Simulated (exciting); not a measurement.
**Electron–core-hole interaction in the Cd L₃ spectrum of RbCdF3**

How far do the exchange and direct terms reshape the Cd L₃ edge of RbCdF3?

Program: exciting sodium. Level of theory: X-ray absorption, core-level Bethe-Salpeter equation, exchange and statically screened direct term, Tamm-Dancoff, all-electron LAPW+lo LDA. Results are calculated unless marked as measured.

## Step 1: The structure

Symmetry: Pm-3m, No. 221, cubic system. Conventional cell: a = 4.425 Å, b = 4.425 Å, c = 4.425 Å, α = 90.00°, β = 90.00°, γ = 90.00°. Nearest to Cd lie 6 F at 2.21 Å. Nearest to Rb lie 12 F at 3.13 Å. F has 2 Cd at 2.21 Å and 4 Rb at 3.13 Å nearest. Farther neighbours and most contacts between anions are not listed.

Structure file:

```xyz
5
Lattice="4.4250 0.0000 0.0000 0.0000 4.4250 0.0000 0.0000 0.0000 4.4250" Properties=species:S:1:pos:R:3 pbc="T T T"
Cd    2.2125    2.2125    2.2125
Rb    0.0000    0.0000    0.0000
F     2.2125    2.2125    0.0000
F     2.2125    0.0000    2.2125
F     0.0000    2.2125    2.2125
```

Differences between curves are given as r.m.s. difference over r.m.s. height.

## Step 2: Ground state

The species files are the program's own, with muffin-tin radii set in the input.

Input file input.xml:

```
<input>
  <title>RbCdF3</title>
  <structure speciespath="." autormt="false" epslat="1.0e-5">
    <crystal>
      <basevect>8.3620016849 0.0000000000 0.0000000000</basevect>
      <basevect>0.0000000000 8.3620016849 0.0000000000</basevect>
      <basevect>0.0000000000 0.0000000000 8.3620016849</basevect>
    </crystal>
    <species speciesfile="Cd.xml" rmt="2.240">
      <atom coord="0.5000000000 0.5000000000 0.5000000000"/>
    </species>
    <species speciesfile="Rb.xml" rmt="2.464">
      <atom coord="0.0000000000 0.0000000000 0.0000000000"/>
    </species>
    <species speciesfile="F.xml" rmt="1.816">
      <atom coord="0.5000000000 0.5000000000 0.0000000000"/>
      <atom coord="0.5000000000 0.0000000000 0.5000000000"/>
      <atom coord="0.0000000000 0.5000000000 0.5000000000"/>
    </species>
  </structure>
  <groundstate do="fromscratch" xctype="LDA_PW" ngridk="3 3 3" rgkmax="7" gmaxvr="14" nempty="8" swidth="0.001" maxscl="100" epsengy="1e-5"/>
</input>
```

The run is started by

```bash
$ OMP_NUM_THREADS=1 mpirun -n 4 exciting
```

Numbers of over 12 decimals in the logs are rounded to 6 here.

The log of the run:

```text
EXCITING SODIUM started
********************************************************************************
* Ground-state run starting from atomic densities                              *
********************************************************************************
+ Starting initialization                                                      +
[... lattice and species ...]
 Spin treatment                             :    spin-unpolarised
 Number of Bravais lattice symmetries       :      48
[...]
+ Self-consistent loop stopped                                                 +
 STATE.OUT is written
********************************************************************************
* Groundstate module stopped                                                   *
********************************************************************************
 Total time spent (seconds)                 :        37.81
- CAUTION! Warnings have been written in file WARNING.OUT !                    -
| EXCITING SODIUM stopped                                                      =
[key lines of the parts left out:]
Total energy                               :     -8867.21667340
Fermi energy                               :         0.04884430
```

The job ended after 39 s (4 MPI ranks of Intel Xeon at 2.70GHz, shared host).

The warnings file holds hints only, no warning.

The mesh shows a gap of 3.46 eV. Core levels (Dirac, from the valence top):

| atom | level | energy (eV) |
| --- | --- | --- |
| Cd | 2s1/2 | -3923.2 |
| Cd | 2p1/2 | -3653.9 |
| Cd | 2p3/2 | -3461.7 |
| Cd | 3s1/2 | -724.5 |
| Cd | 3p1/2 | -616.4 |
| Cd | 3p3/2 | -582.1 |
| Cd | 3d3/2 | -390.1 |
| Cd | 3d5/2 | -383.1 |
| Cd | 4s1/2 | -98.2 |

## Step 3: A richer basis for the empty states

Each species file gets more local orbitals, built from u and its energy derivative at 0.15 Ha and u at 0.9 Ha.

input.xml is that of step 2.

Input file SPECIES.xml, added lines:

```
<lo l="L">  <!-- L = 0, 1, 2 -->
  <wf matchingOrder="0" trialEnergy="0.1500" searchE="false"/>
  <wf matchingOrder="1" trialEnergy="0.1500" searchE="false"/>
  <wf matchingOrder="0" trialEnergy="0.9000" searchE="false"/>
</lo>
```

The run is started by

```bash
$ OMP_NUM_THREADS=1 mpirun -n 4 exciting
```

The log of the run:

```text
EXCITING SODIUM started
********************************************************************************
* Ground-state run starting from atomic densities                              *
********************************************************************************
+ Starting initialization                                                      +
[... lattice and species ...]
 Spin treatment                             :    spin-unpolarised
 Number of Bravais lattice symmetries       :      48
[...]
+ Self-consistent loop stopped                                                 +
 STATE.OUT is written
********************************************************************************
* Groundstate module stopped                                                   *
********************************************************************************
 Total time spent (seconds)                 :        42.85
- CAUTION! Warnings have been written in file WARNING.OUT !                    -
| EXCITING SODIUM stopped                                                      =
[key lines of the parts left out:]
Total energy                               :     -8867.21777575
Fermi energy                               :         0.04947954
```

Elapsed: 45 s, on 4 MPI ranks.

Against the first ground state the total energy moves by -6 meV an atom and the gap by -0.02 eV.

## Step 4: Screening, kernels and BSE for Cd atom 1

The absorber has 6 F at 2.21 Å (octahedral, site symmetry m-3m).

Edit input.xml of step 3 so:

```diff
@@ -20,3 +20,19 @@
   </structure>
-  <groundstate do="fromscratch" xctype="LDA_PW" ngridk="3 3 3" rgkmax="7" gmaxvr="14" nempty="8" swidth="0.001" maxscl="100" epsengy="1e-5"/>
+  <groundstate do="skip" xctype="LDA_PW" ngridk="3 3 3" rgkmax="7" gmaxvr="14" nempty="8" swidth="0.001" maxscl="100" epsengy="1e-5"/>
+  <xs xstype="BSE" ngridk="3 3 3" ngridq="3 3 3" vkloff="0.097 0.273 0.493" rgkmax="7" nempty="39" gqmax="3" lmaxapwwf="5" lmaxemat="3" broad="0.04594" tevout="true">
+    <energywindow intv="126.900 128.517" points="439"/>
+    <screening screentype="full" nempty="63"/>
+    <BSE xas="true" xasspecies="1" xasatom="1" xasedge="L3" bsetype="singlet" nstlxas="1 35"/>
+    <qpointset>
+      <qpoint>0 0 0</qpoint>
+    </qpointset>
+    <plan>
+      <doonly task="xsgeneigvec"/>
+      <doonly task="writepmatxs"/>
+      <doonly task="scrgeneigvec"/>
+      <doonly task="scrwritepmat"/>
+      <doonly task="screen"/>
+      <doonly task="scrcoulint"/>
+    </plan>
+  </xs>
 </input>
```

Input file input.xml for the exchange start (cutoff and plan only):

```
  gqmax="2"
  <plan>
    <doonly task="exccoulint"/>
  </plan>
```

Input file input.xml for the last start (plan only):

```
  <plan>
    <doonly task="bse"/>
  </plan>
```

The run is started by

```bash
$ OMP_NUM_THREADS=1 mpirun -n 4 exciting
$ OMP_NUM_THREADS=1 mpirun -n 4 exciting
$ OMP_NUM_THREADS=4 exciting
```

The log of the run:

```text
| EXCITING SODIUM started for task xsgeneigvec ( 301)                          =
One-shot GS runs for BSE calculations
One-shot GS runs for k+qmt/2 grids
Info(xsgeneigvec): Generating eigenvectors for Q-point      1
Info(xsgeneigvec): Generation of eigenvectors finished
| EXCITING SODIUM started for task writepmatxs ( 320)                          =
Info(writepmatxs): Momentum matrix elements finished
| EXCITING SODIUM started for task scrgeneigvec ( 401)                         =
One-shot GS runs for BSE calculations
One-shot GS runs for k+qmt/2 grids
[...]
Info(setup_bse_block): Setting up RR part of hamiltonian
Info(setup_bse_block): Singlet spin state
Info(bse): Diagonalizing RR Hamiltonian (TDA)
Info(bse): Invoking Lapack routine ZHEEVR
      3780 eigen solutions found in the interval:
         i1=       1 i2=    3780
Info(bse): Writing excition energies and oscillator strengths to text file.
Info(makespectrum_dist): Making spectrum using formula for coupling with time reversed AR basis.
Info(makespectrum_dist): Using formalism for vanishing momentum transfer.
Info(writederived): Writing quantities derived from the macroscopic dielectric function.
Info(bselauncher): Spectrum finished for iqmt=  1
Info(bselauncher): All done for BSE type singlet
```

Run time: 13 min. Hardware: 4 MPI ranks.

Wall time by task: xsgeneigvec 13 s, writepmatxs 9.8 s, scrgeneigvec 8 s, scrwritepmat 6.5 s, screen 63 s, scrcoulint 3.2 min, exccoulint 7.4 min, bse 63 s.

The Cd L₃ spectrum of Cd atom 1 (energy from the Kohn–Sham onset, core level to the lowest empty state found on the meshes used, 3465.13 eV; the ground-state mesh sets it, and the shifted mesh has its lowest transition 0.61 eV above it; Im ε scaled to the maximum of the singlet run; cut below the end of the band set):

| E (eV) | Im ε |
| --- | --- |
| -7.5 | 0.03 |
| -7.0 | 0.03 |
| -6.5 | 0.03 |
| -6.0 | 0.04 |
| -5.5 | 0.04 |
| -5.0 | 0.05 |
| -4.5 | 0.05 |
| -4.0 | 0.07 |
| -3.5 | 0.08 |
| -3.0 | 0.11 |
| -2.5 | 0.14 |
| -2.0 | 0.18 |
| -1.5 | 0.20 |
| -1.0 | 0.18 |
| -0.5 | 0.17 |
| 0.0 | 0.17 |
| 0.5 | 0.18 |
| 1.0 | 0.19 |
| 1.5 | 0.20 |
| 2.0 | 0.20 |
| 2.5 | 0.22 |
| 3.0 | 0.24 |
| 3.5 | 0.28 |
| 4.0 | 0.34 |
| 4.5 | 0.42 |
| 5.0 | 0.51 |
| 5.5 | 0.60 |
| 6.0 | 0.64 |
| 6.5 | 0.61 |
| 7.0 | 0.58 |
| 7.5 | 0.58 |
| 8.0 | 0.61 |
| 8.5 | 0.66 |
| 9.0 | 0.71 |
| 9.5 | 0.75 |
| 10.0 | 0.77 |
| 10.5 | 0.79 |
| 11.0 | 0.81 |
| 11.5 | 0.85 |
| 12.0 | 0.89 |
| 12.5 | 0.96 |
| 13.0 | 1.00 |
| 13.5 | 0.96 |
| 14.0 | 0.88 |
| 14.5 | 0.80 |
| 15.0 | 0.76 |
| 15.5 | 0.76 |
| 16.0 | 0.77 |
| 16.5 | 0.76 |
| 17.0 | 0.77 |
| 17.5 | 0.78 |
| 18.0 | 0.78 |
| 18.5 | 0.78 |
| 19.0 | 0.79 |
| 19.5 | 0.81 |
| 20.0 | 0.84 |
| 20.5 | 0.89 |
| 21.0 | 0.93 |
| 21.5 | 0.92 |
| 22.0 | 0.90 |
| 22.5 | 0.88 |
| 23.0 | 0.86 |
| 23.5 | 0.84 |

Maxima (height): -1.6 eV (0.20), 6.0 eV (0.64), 13.1 eV (1.00) and 21.2 eV (0.93).

The Hamiltonian has 3780 rows. The lowest groups of eigenvalues and the brightest ones, on the scale above (the program counts from the shifted mesh's onset, 0.61 eV higher). Core spinors bring spin-forbidden partners, so dark means forbidden by spin or by symmetry, and the shifted mesh splits states that symmetry would keep together:

| energy (eV) | states within 10 meV | relative strength |
| --- | --- | --- |
| -1.682 | 4 | 1.00 |
| -0.379 | 4 | 4.2e-4 |
| -0.170 | 4 | 0.11 |
| 0.328 | 4 | 0.077 |
| 0.345 | 4 | 0.012 |
| 0.780 | 4 | 0.04 |
| 5.324 | 8 | 0.38 |
| 12.350 | 4 | 0.36 |
| 12.909 | 4 | 0.91 |
| 13.218 | 4 | 0.56 |
| 13.235 | 4 | 0.35 |
| 21.134 | 4 | 0.35 |

## Step 5: Independent particles

Edit input.xml of step 4 so:

```diff
@@ -24,3 +24,3 @@
     <screening screentype="full" nempty="63"/>
-    <BSE xas="true" xasspecies="1" xasatom="1" xasedge="L3" bsetype="singlet" nstlxas="1 35"/>
+    <BSE xas="true" xasspecies="1" xasatom="1" xasedge="L3" bsetype="IP" nstlxas="1 35"/>
     <qpointset>
@@ -29,8 +29,3 @@
     <plan>
-      <doonly task="xsgeneigvec"/>
-      <doonly task="writepmatxs"/>
-      <doonly task="scrgeneigvec"/>
-      <doonly task="scrwritepmat"/>
-      <doonly task="screen"/>
-      <doonly task="scrcoulint"/>
+      <doonly task="bse"/>
     </plan>
```

The run is started by

```bash
$ OMP_NUM_THREADS=4 exciting
```

The log of the run:

```text
| EXCITING SODIUM started for task bse ( 445)                                  =
Info(bselauncher): Init time:    1.373322
Info(bselauncher): Setting up and diagonalizing BSE Hamiltonian.
Info(bselauncher): Using momentum transfer vectors from list :   1 to  1
Info(bselauncher): Distributing qmt-points over   1 processes.
Info(bselauncher): BSE type: IP
Info(bselauncher): Momentum transfer list index: iqmt=  1
Info(bselauncher): Momentum transfer: vqmtl=   0.000   0.000   0.000
Info(bse): Inspecting occupations...
Info(setranges_modxs): Number of non-reduced k-points:       27
[...]
highest unoccupied state:  59
  Opening gap with a scissor of:      0.000/H      0.000/eV
Info(select_transitions): Number of participating transitions:    3780
Info(bse): Selecting transitions...
Info(bse):bsegap (eV):  3465.739161
Info(bse): IP requested, nothing much to do
Info(bse): Writing excition energies and oscillator strengths to text file.
Info(makespectrum_dist): Making spectrum using formula for coupling with time reversed AR basis.
Info(makespectrum_dist): Using formalism for vanishing momentum transfer.
Info(writederived): Writing quantities derived from the macroscopic dielectric function.
Info(bselauncher): Spectrum finished for iqmt=  1
Info(bselauncher): All done for BSE type IP
```

The job ended after 3 s (4 threads).

Maxima (height): 15.2 eV (0.87); the curve is highest at the end of the window. The spectrum differs from the singlet run by 31 % r.m.s. Moving the earlier curve by +4.6 eV leaves 17 %. The highest maximum lies at 15.2 eV (0.87), against 13.1 eV (1.00).

## Step 6: Exchange alone

Edit input.xml of step 5 so:

```diff
@@ -24,3 +24,3 @@
     <screening screentype="full" nempty="63"/>
-    <BSE xas="true" xasspecies="1" xasatom="1" xasedge="L3" bsetype="IP" nstlxas="1 35"/>
+    <BSE xas="true" xasspecies="1" xasatom="1" xasedge="L3" bsetype="RPA" nstlxas="1 35"/>
     <qpointset>
```

The run is started by

```bash
$ OMP_NUM_THREADS=4 exciting
```

The log of the run:

```text
| EXCITING SODIUM started for task bse ( 445)                                  =
Info(bselauncher): Init time:    1.559020
Info(bselauncher): Setting up and diagonalizing BSE Hamiltonian.
Info(bselauncher): Using momentum transfer vectors from list :   1 to  1
Info(bselauncher): Distributing qmt-points over   1 processes.
Info(bselauncher): BSE type: RPA
Info(bselauncher): Momentum transfer list index: iqmt=  1
Info(bselauncher): Momentum transfer: vqmtl=   0.000   0.000   0.000
Info(bse): Inspecting occupations...
Info(setranges_modxs): Number of non-reduced k-points:       27
[...]
Info(setup_bse_block): Setting up RR part of hamiltonian
Info(setup_bse_block): Using RPA approximation
Info(bse): Diagonalizing RR Hamiltonian (TDA)
Info(bse): Invoking Lapack routine ZHEEVR
      3780 eigen solutions found in the interval:
         i1=       1 i2=    3780
Info(bse): Writing excition energies and oscillator strengths to text file.
Info(makespectrum_dist): Making spectrum using formula for coupling with time reversed AR basis.
Info(makespectrum_dist): Using formalism for vanishing momentum transfer.
Info(writederived): Writing quantities derived from the macroscopic dielectric function.
Info(bselauncher): Spectrum finished for iqmt=  1
Info(bselauncher): All done for BSE type RPA
```

Run time: 63 s. Hardware: 4 threads.

Maxima (height): 15.2 eV (0.87); the curve is highest at the end of the window. The spectrum is that of the independent-particle run within 1 %.

## Step 7: The levels of theory side by side

| level | curve passes 0.15 (eV) | highest maximum (eV) | its height |
| --- | --- | --- | --- |
| IP | 1.9 | 15.2 | 0.87 |
| RPA | 1.9 | 15.2 | 0.87 |
| singlet | -2.4 | 13.1 | 1.00 |

| E (eV) | IP | RPA | singlet |
| --- | --- | --- | --- |
| -7.0 | 0.02 | 0.02 | 0.03 |
| -6.0 | 0.02 | 0.02 | 0.04 |
| -5.0 | 0.02 | 0.02 | 0.05 |
| -4.0 | 0.02 | 0.02 | 0.07 |
| -3.0 | 0.03 | 0.03 | 0.11 |
| -2.0 | 0.04 | 0.04 | 0.18 |
| -1.0 | 0.05 | 0.05 | 0.18 |
| 0.0 | 0.07 | 0.07 | 0.17 |
| 1.0 | 0.11 | 0.11 | 0.19 |
| 2.0 | 0.16 | 0.16 | 0.20 |
| 3.0 | 0.19 | 0.19 | 0.24 |
| 4.0 | 0.18 | 0.18 | 0.34 |
| 5.0 | 0.19 | 0.19 | 0.51 |
| 6.0 | 0.24 | 0.24 | 0.64 |
| 7.0 | 0.32 | 0.32 | 0.58 |
| 8.0 | 0.37 | 0.37 | 0.61 |
| 9.0 | 0.37 | 0.37 | 0.71 |
| 10.0 | 0.42 | 0.42 | 0.77 |
| 11.0 | 0.49 | 0.49 | 0.81 |
| 12.0 | 0.55 | 0.55 | 0.89 |
| 13.0 | 0.61 | 0.61 | 1.00 |
| 14.0 | 0.72 | 0.72 | 0.88 |
| 15.0 | 0.86 | 0.86 | 0.76 |
| 16.0 | 0.83 | 0.83 | 0.77 |
| 17.0 | 0.84 | 0.84 | 0.77 |
| 18.0 | 0.85 | 0.85 | 0.78 |
| 19.0 | 0.85 | 0.85 | 0.79 |
| 20.0 | 0.85 | 0.85 | 0.84 |
| 21.0 | 0.86 | 0.86 | 0.93 |
| 22.0 | 0.97 | 0.97 | 0.90 |
| 23.0 | 1.04 | 1.04 | 0.86 |

## Step 8: Summary of results

```json
{
 "absorber and edge": "Cd L₃, atom 1",
 "surroundings": "6 F at 2.21 Å (octahedral, site symmetry m-3m)",
 "first bright state": "-1.68 eV from the Kohn–Sham onset, on this mesh",
 "highest maximum": "13.1 eV",
 "cost of the BSE run": "13 min on 4 MPI ranks of Intel Xeon at 2.70GHz, shared host; the last task ran on as many threads"
}
```

**Reading.** Is a core exciton bound? Yes on this mesh: the first bright state (over 5 % of the brightest) lies at -1.68 eV from the Kohn–Sham onset and at -2.29 eV from the lowest bare transition of its own mesh. Exchange alone changes the independent-particle spectrum by 0.0 % r.m.s. A mesh of 27 points doesn't converge binding energies, and fine structure above the first lines is partly noise of the mesh. The kernel cutoff is low for a compact core orbital, so the effect of exchange is a lower bound. The zero comes from the unshifted 3×3×3 ground-state mesh; it is exact only where the band minimum lies on that mesh. The conduction states carry no spin here, so the exchange coupling to the spinor core hole is only partly held. This core level is treated alone, with no coupling to its spin–orbit partner. The Kohn–Sham onset, 3465 eV, is no photon energy (tabulated edge of the element: 3538 eV): the scale needs a rigid shift. No quasiparticle correction widens the gap or stretches the bands. Vibrations and energy-dependent lifetimes are left out. The structure is a Materials Project entry, computed there, and may be a hypothetical form.

[Banner, clock and machine lines of the logs are left out without a mark of their own.]

[Logs are printed without paths, hosts, clocks, repeated set-up lines and the standing remarks that a program may print on its own settings, such as how far it seeks lower states.]

[Hosts, paths, dates, database ids (printed as entryN), source tags and the programs' standing remarks are cut or masked in the printed files.]
